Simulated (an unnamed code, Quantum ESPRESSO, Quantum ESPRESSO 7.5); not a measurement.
# Cd(0001), 6 layers: vacuum level and surface dipole

Aim: the work function of each face of Cd(0001), 6 layers, and how it moves with functional, pseudopotentials and boundary condition.

Program: Quantum ESPRESSO 7.5. Level of theory: plane-wave DFT, PBE, GBRV ultrasoft pseudopotentials (geometry and cross-check by the unnamed code with PAW datasets; geometry under PBE). Results are calculated unless marked as measured.

Experimental background.

For Cd (polycrystalline sample, no single face), “Anisotropic work function of elemental crystals” (2019, arxiv:1902.07811) quotes earlier work: work function, loosely compared (polycrystalline sample, no single face) 4.08 eV.

**1. The structure**

The cell holds 6 atoms: 6 Cd. Its edges and angles: a = 2.980 Å, b = 2.980 Å, c = 30.051 Å, α = 90.0°, β = 90.0°, γ = 60.0°. It derives from Cd. Vacuum lies along c.

**2. Relaxation with the unnamed code**

A relaxation in the unnamed code fixes the structure of this slab for the runs on it.

The input, input.yaml:

```yaml
crystal:
  lattice:
    - [2.98, 0.0, 0.0]
    - [1.49, 2.5807557033, 0.0]
    - [0.0, 0.0, 30.0507]
  atoms:
    - { symbol: Cd, position: [0.6666666667, 0.6666666667, 0.2662167603] }
    - { symbol: Cd, position: [0.0, 0.0, 0.3597300562] }
    - { symbol: Cd, position: [0.6666666667, 0.6666666667, 0.4532433521] }
    - { symbol: Cd, position: [0.0, 0.0, 0.5467566479] }
    - { symbol: Cd, position: [0.6666666667, 0.6666666667, 0.6402699438] }
    - { symbol: Cd, position: [0.0, 0.0, 0.7337832397] }
kpoints:
  mp_grid: { grid: [12, 12, 1] }
hamiltonian:
  xc: pbe
scf:
  occupations: { method: fermi_dirac, width: 0.1 }
  convergence: { dr2_threshold: 1.0e-08 }
efield:
  axis: 3
  dipole_correction: true
  ramp_position: 0.97
  ramp_width: 0.04
relax:
  f_tol: 0.01
  constraints: [{ sites: [2, 3] }]
output:
  write_potential: true
  write_density: true
  volumetric_format: npy
```

Run with:

```bash
$ dft run input.yaml --threads 4 --pin off --max-ram 8192MiB --backend cpu --events-out ev --progress --plain --runs-dir out
```

Numbers of over 12 decimals in the logs are rounded to 6 here.

Log:

```text
Engine: dft, x86_64-unknown-linux-gnu
Pseudopotentials: kind: paw
Pseudopotential: Cd, paw, valence charge 20, recommended cutoff 420 eV (normal), Cd.paw
Functional definition: PBE
  parameter kappa = 0.804
  parameter beta = 0.066725
  exchange = pbe_x(kappa = kappa, mu = beta*pi^2/3)
  correlation = pbe_c(beta = beta)
Crystal: 6 atoms, lattice volume = 231.109 Å³
Basis set: ecut = 420 eV, 4385 PW (Γ), exchange–correlation on 40×40×432 points (8 copies of the dense FFT grid, shifted against one another)
Bands: 72, of which v1, the nominal top of the filled ones, is band 60 counted from 1 (59 counted from 0)
Symmetry: 6 space group operations
k-points: 19 of 144 (time reversal used)
Non-local potential: Cd, projectors of the file, l = 0: 3, l = 1: 2, l = 2: 2, l = 3: 1
PAW form: soft (Blöchl's): semilocal exchange-correlation on the pseudo side does not see the compensation charge
PAW one-centre angular grid: Cd, 590 points (default); XC on 64 Gauss nodes
Initial density: superposition of atomic densities (neutral atoms: chi_scale 0, normalization atom), corrected by the library's trained network
Initial wavefunctions: pseudopotential atomic-orbital guess
Functional: x = pbe(κ = 0.804, μ = 0.219515), c = pbe(β = 0.066725)
SCF iter   1: F=—  HF=-49526.526582 eV  |F-HF|=—  |Δ(HF+E_count)|=         —  Δρ=1.53e-3  dr2=1.10e-1  ethr=1.77e-3  p=0.001 e·Å  D=7.91e-4 V/Å  ΔV_dip=-0.02 eV  dr2_dipole=3.93e-4  V_vac-E_F(+/−)=3.77/3.80 eV  ⟨swp⟩=8.3  Hψ=5430  notcnv=0  defer=24
efield: sawtooth ramp at fractional position 0.9700 (set: `efield.ramp_position`, or a place that a band, a saddle search or an elastic batch's reference lends), width 0.0400; the density the first Hamiltonian is built on has a dipole p = 0.001 e·Å; the dipole correction subtracts the counter field D = 7.91e-4 V/Å, which shifts the + side's vacuum level by -0.02 eV against the − side's; the planar-averaged density in the ramp window peaks in size at 4.9e-5 e/Å³
preconditioner: auto → LDOS  [metal: Δε(μ)=0.125 eV  Ē_g=12.376 eV  σ=0.100 eV  W_gap=0.30  n_scr=40 (ndim 8)  ℏωp=20.7 eV  f_vac=0.424  D(μ)=1.52/eV (n_scr^D=10)  β→1.0]
SCF iter   2: F=—  HF=-49526.518056 eV  |F-HF|=—  |Δ(HF+E_count)|=   8.53e-3  Δρ=1.28e-3  dr2=7.17e-3  ethr=9.16e-5  p=0.000 e·Å  D=1.05e-4 V/Å  ΔV_dip=-0.00 eV  dr2_dipole=1.36e-6  V_vac-E_F(+/−)=3.81/3.81 eV  ⟨swp⟩=2.1  Hψ=2226  notcnv=0  defer=44
SCF iter   3: F=—  HF=-49526.516974 eV  |F-HF|=—  |Δ(HF+E_count)|=   1.08e-3  Δρ=7.02e-4  dr2=1.75e-3  ethr=5.98e-6  p=0.000 e·Å  D=3.94e-5 V/Å  ΔV_dip=-0.00 eV  dr2_dipole=4.71e-7  V_vac-E_F(+/−)=3.79/3.80 eV  ⟨swp⟩=2.0  Hψ=2182  notcnv=0  defer=44
SCF iter   4: F=—  HF=-49526.516616 eV  |F-HF|=—  |Δ(HF+E_count)|=   3.58e-4  Δρ=5.88e-5  dr2=7.46e-5  ethr=1.46e-6  p=0.000 e·Å  D=2.81e-5 V/Å  ΔV_dip=-0.00 eV  dr2_dipole=2.07e-7  V_vac-E_F(+/−)=3.80/3.80 eV  ⟨swp⟩=2.0  Hψ=1995  notcnv=0  defer=44
SCF iter   5: F=—  HF=-49526.516572 eV  |F-HF|=—  |Δ(HF+E_count)|=   4.35e-5  Δρ=3.38e-5  dr2=2.29e-6  ethr=6.22e-8  p=0.000 e·Å  D=5.50e-6 V/Å  ΔV_dip=-0.00 eV  dr2_dipole=9.32e-10  V_vac-E_F(+/−)=3.80/3.80 eV  ⟨swp⟩=2.1  Hψ=1849  notcnv=0  defer=44
SCF iter   6: F=—  HF=-49526.516850 eV  |F-HF|=—  |Δ(HF+E_count)|=   2.77e-4  Δρ=6.89e-6  dr2=2.01e-7  ethr=1.91e-9  p=0.000 e·Å  D=3.39e-6 V/Å  ΔV_dip=-0.00 eV  dr2_dipole=1.23e-10  V_vac-E_F(+/−)=3.80/3.80 eV  ⟨swp⟩=2.0  Hψ=2149  notcnv=0  defer=44
SCF iter   7: F=—  HF=-49526.516850 eV  |F-HF|=—  |Δ(HF+E_count)|=   8.39e-8  Δρ=2.13e-6  dr2=2.78e-8  ethr=1.67e-10  p=0.000 e·Å  D=1.93e-6 V/Å  ΔV_dip=-0.00 eV  dr2_dipole=8.74e-11  V_vac-E_F(+/−)=3.80/3.80 eV  ⟨swp⟩=2.0  Hψ=1924  notcnv=0  defer=44
SCF iter   8: F=-49526.516850 eV  HF=-49526.516850 eV  |F-HF|=1.16e-10  |Δ(HF+E_count)|=   9.06e-9  Δρ=5.84e-7  dr2=1.25e-9  ethr=8.33e-12  p=0.000 e·Å  D=8.32e-7 V/Å  ΔV_dip=-0.00 eV  dr2_dipole=3.13e-12  V_vac-E_F(+/−)=3.80/3.80 eV  ⟨swp⟩=8.3  Hψ=7812  notcnv=0
SCF 1 converged in 8 iterations: F = -49526.516850 eV  dr2 = 1.25e-9
  greatest PAW one-centre occupation: 1.000 electrons in one spin orbital (limit 2), on the Cd atom at site 4 (counted from 0), in its partial waves of l = 0
relax step   1: F+E_penalty+E_count = -49526.51684971 eV  Δ(F+E_penalty+E_count) = +0.000e0 eV  max|allowed force component| = 1.212e-1 eV/Å  Δτ_max = 0.0000 Å  (8 SCF iters, accepted)
Initial density: handed on by an earlier stage of this run
Initial wavefunctions: those handed on with the density
iter 1 solved again at ethr=1.70e-5 eV; its pass at ethr=3.10e-3 eV (dr2=2.04e-2 eV) is discarded
SCF iter   1: F=—  HF=-49526.544107 eV  |F-HF|=—  |Δ(HF+E_count)|=         —  Δρ=3.15e-3  dr2=1.88e-2  ethr=1.70e-5  p=0.000 e·Å  D=7.90e-7 V/Å  ΔV_dip=-0.00 eV  dr2_dipole=2.08e-12  V_vac-E_F(+/−)=3.83/3.83 eV  ⟨swp⟩=2.0  Hψ=5495  notcnv=0  defer=34
efield: sawtooth ramp at fractional position 0.9700 (set: `efield.ramp_position`, or a place that a band, a saddle search or an elastic batch's reference lends), width 0.0400; the density the first Hamiltonian is built on has a dipole p = 0.000 e·Å; the dipole correction subtracts the counter field D = 7.90e-7 V/Å, which shifts the + side's vacuum level by -0.00 eV against the − side's; the planar-averaged density in the ramp window peaks in size at 5.6e-7 e/Å³
preconditioner: auto → LDOS  [metal: Δε(μ)=0.070 eV  Ē_g=12.321 eV  σ=0.100 eV  W_gap=0.17  n_scr=40 (ndim 8)  ℏωp=20.7 eV  f_vac=0.411  D(μ)=1.59/eV (n_scr^D=10)  β→1.0]
SCF iter   2: F=—  HF=-49526.548732 eV  |F-HF|=—  |Δ(HF+E_count)|=   4.63e-3  Δρ=1.66e-3  dr2=1.72e-2  ethr=1.57e-5  p=0.000 e·Å  D=1.07e-5 V/Å  ΔV_dip=-0.00 eV  dr2_dipole=1.67e-8  V_vac-E_F(+/−)=3.76/3.76 eV  ⟨swp⟩=2.1  Hψ=2216  notcnv=0  defer=34
SCF iter   3: F=—  HF=-49526.546048 eV  |F-HF|=—  |Δ(HF+E_count)|=   2.68e-3  Δρ=3.88e-4  dr2=3.72e-4  ethr=1.44e-5  p=-0.000 e·Å  D=-2.29e-6 V/Å  ΔV_dip=0.00 eV  dr2_dipole=7.84e-10  V_vac-E_F(+/−)=3.80/3.80 eV  ⟨swp⟩=2.0  Hψ=2023  notcnv=0  defer=34
SCF iter   4: F=—  HF=-49526.546148 eV  |F-HF|=—  |Δ(HF+E_count)|=   9.97e-5  Δρ=1.99e-4  dr2=9.94e-5  ethr=3.10e-7  p=0.000 e·Å  D=5.78e-6 V/Å  ΔV_dip=-0.00 eV  dr2_dipole=8.81e-11  V_vac-E_F(+/−)=3.79/3.79 eV  ⟨swp⟩=2.0  Hψ=2131  notcnv=0  defer=34
SCF iter   5: F=—  HF=-49526.546181 eV  |F-HF|=—  |Δ(HF+E_count)|=   3.32e-5  Δρ=3.89e-5  dr2=5.02e-6  ethr=8.29e-8  p=0.000 e·Å  D=3.70e-7 V/Å  ΔV_dip=-0.00 eV  dr2_dipole=5.87e-10  V_vac-E_F(+/−)=3.79/3.79 eV  ⟨swp⟩=2.0  Hψ=2125  notcnv=0  defer=34
SCF iter   6: F=—  HF=-49526.546439 eV  |F-HF|=—  |Δ(HF+E_count)|=   2.58e-4  Δρ=8.95e-6  dr2=1.88e-7  ethr=4.19e-9  p=0.000 e·Å  D=1.03e-6 V/Å  ΔV_dip=-0.00 eV  dr2_dipole=6.80e-11  V_vac-E_F(+/−)=3.79/3.79 eV  ⟨swp⟩=2.2  Hψ=2048  notcnv=0  defer=37
SCF iter   7: F=—  HF=-49526.546439 eV  |F-HF|=—  |Δ(HF+E_count)|=   1.54e-7  Δρ=2.90e-6  dr2=2.45e-8  ethr=1.57e-10  p=0.000 e·Å  D=6.14e-7 V/Å  ΔV_dip=-0.00 eV  dr2_dipole=4.17e-11  V_vac-E_F(+/−)=3.79/3.79 eV  ⟨swp⟩=2.0  Hψ=2035  notcnv=0  defer=37
SCF iter   8: F=-49526.546439 eV  HF=-49526.546439 eV  |F-HF|=1.53e-9  |Δ(HF+E_count)|=   6.01e-9  Δρ=6.60e-7  dr2=7.26e-10  ethr=8.33e-12  p=0.000 e·Å  D=7.16e-7 V/Å  ΔV_dip=-0.00 eV  dr2_dipole=6.50e-12  V_vac-E_F(+/−)=3.79/3.79 eV  ⟨swp⟩=8.2  Hψ=8016  notcnv=0
SCF 2 converged in 8 iterations: F = -49526.546439 eV  dr2 = 7.26e-10
  greatest PAW one-centre occupation: 1.000 electrons in one spin orbital (limit 2), on the Cd atom at site 1 (counted from 0), in its partial waves of l = 0
relax step   2: F+E_penalty+E_count = -49526.54643901 eV  Δ(F+E_penalty+E_count) = -2.959e-2 eV  max|allowed force component| = 2.188e-2 eV/Å  Δτ_max = 0.1941 Å  (8 SCF iters, accepted)
SCF iter   1: F=—  HF=-49526.548777 eV  |F-HF|=—  |Δ(HF+E_count)|=         —  Δρ=1.36e-3  dr2=3.77e-3  ethr=2.79e-5  p=0.000 e·Å  D=8.53e-7 V/Å  ΔV_dip=-0.00 eV  dr2_dipole=2.61e-11  V_vac-E_F(+/−)=3.80/3.80 eV  ⟨swp⟩=5.9  Hψ=3719  notcnv=0  defer=44
efield: sawtooth ramp at fractional position 0.9700 (set: `efield.ramp_position`, or a place that a band, a saddle search or an elastic batch's reference lends), width 0.0400; the density the first Hamiltonian is built on has a dipole p = 0.000 e·Å; the dipole correction subtracts the counter field D = 8.53e-7 V/Å, which shifts the + side's vacuum level by -0.00 eV against the − side's; the planar-averaged density in the ramp window peaks in size at 1.3e-6 e/Å³
preconditioner: auto → LDOS  [metal: Δε(μ)=0.157 eV  Ē_g=12.282 eV  σ=0.100 eV  W_gap=0.37  n_scr=40 (ndim 8)  ℏωp=20.7 eV  f_vac=0.406  D(μ)=1.52/eV (n_scr^D=10)  β→1.0]
SCF iter   2: F=—  HF=-49526.549531 eV  |F-HF|=—  |Δ(HF+E_count)|=   7.54e-4  Δρ=7.08e-4  dr2=3.17e-3  ethr=3.15e-6  p=0.000 e·Å  D=1.56e-5 V/Å  ΔV_dip=-0.00 eV  dr2_dipole=3.29e-7  V_vac-E_F(+/−)=3.78/3.78 eV  ⟨swp⟩=2.0  Hψ=2302  notcnv=0  defer=45
SCF iter   3: F=—  HF=-49526.549060 eV  |F-HF|=—  |Δ(HF+E_count)|=   4.72e-4  Δρ=1.74e-4  dr2=6.60e-5  ethr=2.64e-6  p=0.000 e·Å  D=8.88e-6 V/Å  ΔV_dip=-0.00 eV  dr2_dipole=6.29e-8  V_vac-E_F(+/−)=3.79/3.79 eV  ⟨swp⟩=2.1  Hψ=1942  notcnv=0  defer=45
SCF iter   4: F=—  HF=-49526.549067 eV  |F-HF|=—  |Δ(HF+E_count)|=   7.24e-6  Δρ=7.94e-5  dr2=1.59e-5  ethr=5.50e-8  p=0.000 e·Å  D=7.10e-7 V/Å  ΔV_dip=-0.00 eV  dr2_dipole=7.43e-10  V_vac-E_F(+/−)=3.79/3.79 eV  ⟨swp⟩=2.9  Hψ=2360  notcnv=0  defer=45
SCF iter   5: F=—  HF=-49526.548986 eV  |F-HF|=—  |Δ(HF+E_count)|=   8.12e-5  Δρ=1.61e-5  dr2=1.09e-6  ethr=1.32e-8  p=0.000 e·Å  D=1.50e-6 V/Å  ΔV_dip=-0.00 eV  dr2_dipole=3.81e-10  V_vac-E_F(+/−)=3.79/3.79 eV  ⟨swp⟩=2.0  Hψ=2113  notcnv=0  defer=45
SCF iter   6: F=—  HF=-49526.549274 eV  |F-HF|=—  |Δ(HF+E_count)|=   2.88e-4  Δρ=3.72e-6  dr2=4.10e-8  ethr=9.07e-10  p=0.000 e·Å  D=1.00e-6 V/Å  ΔV_dip=-0.00 eV  dr2_dipole=2.91e-14  V_vac-E_F(+/−)=3.79/3.79 eV  ⟨swp⟩=2.0  Hψ=1955  notcnv=0  defer=45
SCF iter   7: F=-49526.549274 eV  HF=-49526.549274 eV  |F-HF|=2.20e-9  |Δ(HF+E_count)|=   3.03e-8  Δρ=1.29e-6  dr2=4.86e-9  ethr=8.33e-12  p=0.000 e·Å  D=6.76e-7 V/Å  ΔV_dip=-0.00 eV  dr2_dipole=3.60e-12  V_vac-E_F(+/−)=3.79/3.79 eV  ⟨swp⟩=8.2  Hψ=8136  notcnv=0
SCF 3 converged in 7 iterations: F = -49526.549274 eV  dr2 = 4.86e-9
relax step   3: F+E_penalty+E_count = -49526.54927374 eV  Δ(F+E_penalty+E_count) = -2.835e-3 eV  max|allowed force component| = 3.723e-3 eV/Å  Δτ_max = 0.0726 Å  (7 SCF iters, accepted)
NSCF: frozen V_eff on 19 k-points
the band table was solved once a step of the walk had ended and its energy, with any forces and stress, was formed, with the checks that follow a solve (6402 applications of the Hamiltonian). They found nothing against the state; the energy, forces and stress were not computed again (output.eigenvalues in the input reference)
WARN: The output density's exchange-correlation potential varies sharply where the density is thin. Do not read a vacuum level from v_tot or v_xc, or from such a field of the output density. On a cell that repeats whose density bears no net charge and no dipole along the vacuum's axis use v_es (v_loc + v_h of the components); under efield.dipole_correction with no amplitude use v_es + v_field, which holds any externa [...]
SCF converged after 7 iterations
Free energy (F): -49526.549274 eV
Harris-Foulkes:  -49526.549274 eV  (|F-HF|=2.20e-9)
Internal energy: -49526.499718 eV  (E = F + TS)
E sigma→0 (E₀):  -49526.524496 eV
Entropy (-TS):   -0.049556 eV (-8.259 meV/atom)
Fermi energy:    6.614405 eV
Dipole field:    D = 0.000003 V/Å  (p = 0.000004 e·Å, saw-weighted, corrected)
Work function:   Φ+ = 3.7883 eV   Φ− = 3.7884 eV
Levels:          The Fermi level and band energies are counted from a zero that moves with the ramp; work functions are not
--- Per-component energies (eV) ---
  E_band       = -3335.651581
  E_kinetic    = 3027.642878
  E_local      = -171388.836459  (includes V_loc(G=0)·N_el)
  E_nonlocal   = 191.837123
  E_hartree    = 84697.388508
  E_xc         = -1062.192711
  E_vxc        = -1332.201754  (∫ρ·V_xc dr)
  E_paw        = -24491.740529  (= ΣΔE_a)
  E_vpaw       = -3228.867557  (= ΣTr[D̂ρ^β])
  E_aug_tail   = 0.000084  (compensation charges beyond the density's cutoff)
  E_efield     = 0.000000  (sawtooth field / dipole correction)
  E_vefield    = -0.000110  (∫n·V_field dr)
  E_ewald      = 59499.401389
  E_smearing   = -0.049556  (= −TS)
  E_closure    = 0.000000  (closes the sum)
  Σ components = -49526.549274   (vs F -49526.549274, Δ=0.00e0)
--- Forces (eV/Å), atoms counted from 1 ---
  atom   1  Cd    -0.00000000     0.00000000    -0.00372180
  atom   2  Cd     0.00000000    -0.00000000     0.00137246
  atom   3  Cd    -0.00000000     0.00000000    -0.13019540
  atom   4  Cd     0.00000000    -0.00000000     0.13019566
  atom   5  Cd    -0.00000000     0.00000000    -0.00137359
  atom   6  Cd     0.00000000    -0.00000000     0.00372270
  max |Σ_I F_I| component: 2.81e-8 eV/Å
--- Band table (eV; the first three rows and the last of 19) ---
  k-point 0: bands = [... 56 lower, -0.9201, 0.0842, 1.1016, 2.3770, 4.1772, 5.7628, 7.4188, 9.1727, ... 8 higher]
  k-point 1: bands = [... 56 lower, -0.7371, 0.2585, 1.2653, 2.5102, 4.4138, 5.9564, 7.5976, 9.3327, ... 8 higher]
  k-point 2: bands = [... 56 lower, -0.2200, 0.7630, 1.7447, 2.9177, 5.0867, 6.5248, 8.1229, 9.8060, ... 8 higher]
  k-point 18: bands = [... 56 lower, 7.2407, 7.2543, 7.2543, 7.7039, 7.7308, 7.7308, 8.1927, 8.5807, ... 8 higher]
--- Relaxed structure (3 steps of the walk, 3 accepted, 0 SCFs on fresh bases) ---
  F+E_penalty+E_count = -49526.54927374 eV   max|allowed force component| = 3.723e-3 eV/Å
  atoms:
    - { symbol: Cd, position: [0.666667, 0.666667, 0.257341] }
    - { symbol: Cd, position: [0, 0, 0.354468] }
    - { symbol: Cd, position: [0.666667, 0.666667, 0.453243] }
    - { symbol: Cd, position: [0.0, 0.0, 0.546757] }
    - { symbol: Cd, position: [0.666667, 0.666667, 0.645532] }
    - { symbol: Cd, position: [0, 0, 0.742659] }
```

It took 22 s on 4 threads of Intel Xeon Platinum 8259CL at 2.50GHz (Skylake/Cascade Lake), shared host; peak memory 0.94 GiB.

Step by step:

| step | energy less that of the first step (eV) | largest force component (eV/Å) |
| --- | --- | --- |
| 1 | 0.0000 | 0.1212 |
| 2 | -0.0296 | 0.0219 |
| 3 | -0.0324 | 0.0037 |

The atoms that moved most (Å):

| atom | dx | dy | dz | length |
| --- | --- | --- | --- | --- |
| Cd1 | 0.000 | 0.000 | -0.267 | 0.267 |
| Cd6 | 0.000 | 0.000 | 0.267 | 0.267 |
| Cd5 | 0.000 | 0.000 | 0.158 | 0.158 |
| Cd2 | 0.000 | 0.000 | -0.158 | 0.158 |

Final coordinates:

```xyz
6
Lattice="2.9800 0.0000 0.0000 1.4900 2.5808 0.0000 0.0000 0.0000 30.0507" Properties=species:S:1:pos:R:3
Cd    2.9800    1.7205    7.7333
Cd    0.0000    0.0000   10.6520
Cd    2.9800    1.7205   13.6203
Cd    0.0000    0.0000   16.4304
Cd    2.9800    1.7205   19.3987
Cd    0.0000    0.0000   22.3174
```

The relaxation lowers the energy by 5 meV an atom. Held were the atoms numbered 3 and 4; the forces quoted are those on the free ones.

This step gave:

* free energy: -49526.5493 eV
* energy at zero smearing: -49526.5245 eV
* smearing term TS: 0.04956 eV
* Fermi energy: 6.614 eV
* symmetry operations: 6
* work function of the upper face: 3.788 eV
* work function of the lower face: 3.788 eV
* dipole along the normal: 3.89e-6 e·Å

(Continued in part 2 of 6.)

[Logs are printed without paths, hosts, clocks, repeated set-up lines and the standing remarks that a program may print on its own settings, such as how far it seeks lower states.]

[Hosts, paths, dates, database ids (printed as entryN), source tags and the programs' standing remarks are cut or masked in the printed files.]

[Maps of the electrostatic potential energy from the unnamed code leave out the sawtooth potential of an applied field or a dipole correction, so their vacuum need not be flat; planar profiles and work functions include it.]
